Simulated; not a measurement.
**MgIn2O4 (Fd-3m): refractive index against wavelength**

The refractive index of MgIn2O4 (Fd-3m) below the direct gap (1.73 eV on the mesh) is read from one computed spectrum, n = √(Re ε).

It takes space group Fd-3m (No. 227, cubic). The conventional cell has a = 9.060 Å, b = 9.060 Å, c = 9.060 Å, α = 90.00°, β = 90.00°, γ = 90.00°. In on site c has 6 O at 2.21 Å as nearest neighbours. Mg on site b has 4 O at 2.05 Å as nearest neighbours. Around O on site e lie 1 Mg at 2.05 Å and 3 In at 2.21 Å.

Method: PBEsol, independent particles, k-mesh 4×4×4 with interpolation inside its cells, Gaussian parameter 0.1 eV.

Launch of the response step: `dft run input.yaml --threads 8 --pin off --max-ram 16384MiB --backend cpu --events-out ev --progress --plain --runs-dir out`. The run took 20 s, on 8 threads of Arm Neoverse V2, on a shared host.

| wavelength (nm) | photon energy E (eV) | n |
| --- | --- | --- |
| 3000 | 0.413 | 2.1034 |
| 2000 | 0.620 | 2.1083 |
| 1550 | 0.800 | 2.1144 |
| 1310 | 0.946 | 2.1208 |
| 1064 | 1.165 | ? |

In the single-oscillator model n² − 1 = E₀E_d/(E₀² − E²), so 1/(n² − 1) = E₀/E_d − E²/(E₀E_d) is linear in E².

Working, on the rows shown:

| x = E² (eV²) | y = 1/(n² − 1) |
| --- | --- |
| 0.170801 | 0.292031 |
| 0.384302 | 0.290282 |
| 0.639837 | 0.288127 |
| 0.895757 | 0.285895 |

Means: x̄ = 0.52267, ȳ = 0.28908. Σ(x − x̄)(y − ȳ) = -0.002505, Σ(x − x̄)² = 0.2959. Slope = -0.002505 / 0.2959 = -0.008466; intercept = ȳ − slope · x̄ = 0.29351. Turned back into n, the line misses the rows shown by at most 0.0001.

Problem. Predict the last column of the withheld row from the fit.

Solution. At x = 1.3578 the line gives y = 0.28201, that is 2.1321. The run gave 2.1328, so the extrapolation is off by 0.00068, 2 % of the range in the table.

Refitted with all rows, the slope is -0.008646 and the intercept 0.29359. These give E₀ = √(intercept/−slope) = 5.83 eV and E_d = E₀/intercept = 19.8 eV; E₀ is 3.4 times the direct gap. The electronic limit at long wavelengths, without lattice vibrations, is n = √(1 + 1/intercept) = 2.099. Excitons are left out and so are local fields; PBEsol gaps are as a rule too small. Spin-orbit coupling is left out.
